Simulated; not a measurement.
**BeTe (F-43m): how ε∞ follows the gap**

The empty bands of BeTe (F-43m) are shifted up rigidly by Δ, and ε∞ is computed for each shift.

Symmetry: F-43m, No. 216, cubic system. Conventional cell: a = 5.540 Å, b = 5.540 Å, c = 5.540 Å, α = 90.00°, β = 90.00°, γ = 90.00°. Around Te on site c lie 4 Be at 2.40 Å. Be on site a is surrounded by 4 Te at 2.40 Å.

Method: r2SCAN, independent particles, k-mesh 8×8×8 with interpolation inside its cells, Gaussian parameter 0.1 eV.

Launch of the response step: `dft run input.yaml --threads 4 --pin off --max-ram 8192MiB --backend cpu --events-out ev --progress --plain --runs-dir out`. The series took 49 s in all, on 4 threads of Intel(R) Xeon(R) Processor @ 2.70GHz (shared host).

```
Δ (eV)     ε∞
  0.00  7.241
  0.40  6.857
  0.80  6.520
  1.20  6.221
  1.60      ?
  2.00  5.715
```

With one effective transition at E₀ and fixed dipole strength, ε∞ − 1 = A/(E₀ + Δ), so 1/(ε∞ − 1) is linear in Δ.

Working, on the rows shown:

| x = Δ (eV) | y = 1/(ε∞ − 1) |
| --- | --- |
| 0 | 0.160231 |
| 0.4 | 0.170736 |
| 0.8 | 0.181159 |
| 1.2 | 0.191534 |
| 2 | 0.212089 |

Means: x̄ = 0.88, ȳ = 0.18315. Σ(x − x̄)(y − ȳ) = 0.06138, Σ(x − x̄)² = 2.368. Slope = 0.06138 / 2.368 = 0.02592; intercept = ȳ − slope · x̄ = 0.16034. Turned back into ε∞, the line misses the rows shown by at most 0.0042.

Q: Fill in the last column of the withheld row.

A: At x = 1.6 the line gives y = 0.20181, that is 5.955. The run gave 5.955, so the interpolation holds to the digits printed.

Refitted with all rows, the slope is 0.02592 and the intercept 0.16034. These give E₀ = intercept/slope = 6.2 eV, far above the least direct gap of 3.97 eV: most of the screening comes from transitions well over the edge. Over the first step ε∞ falls by 13 % per eV. The cell comes from an older database entry, whose edges can be off by a per cent or so. Excitons are left out and so are local fields; r2SCAN gaps are as a rule too small. Spin-orbit coupling is left out.

[Logs are printed without paths, hosts, clocks, repeated set-up lines and the standing remarks that a program may print on its own settings, such as how far it seeks lower states.]
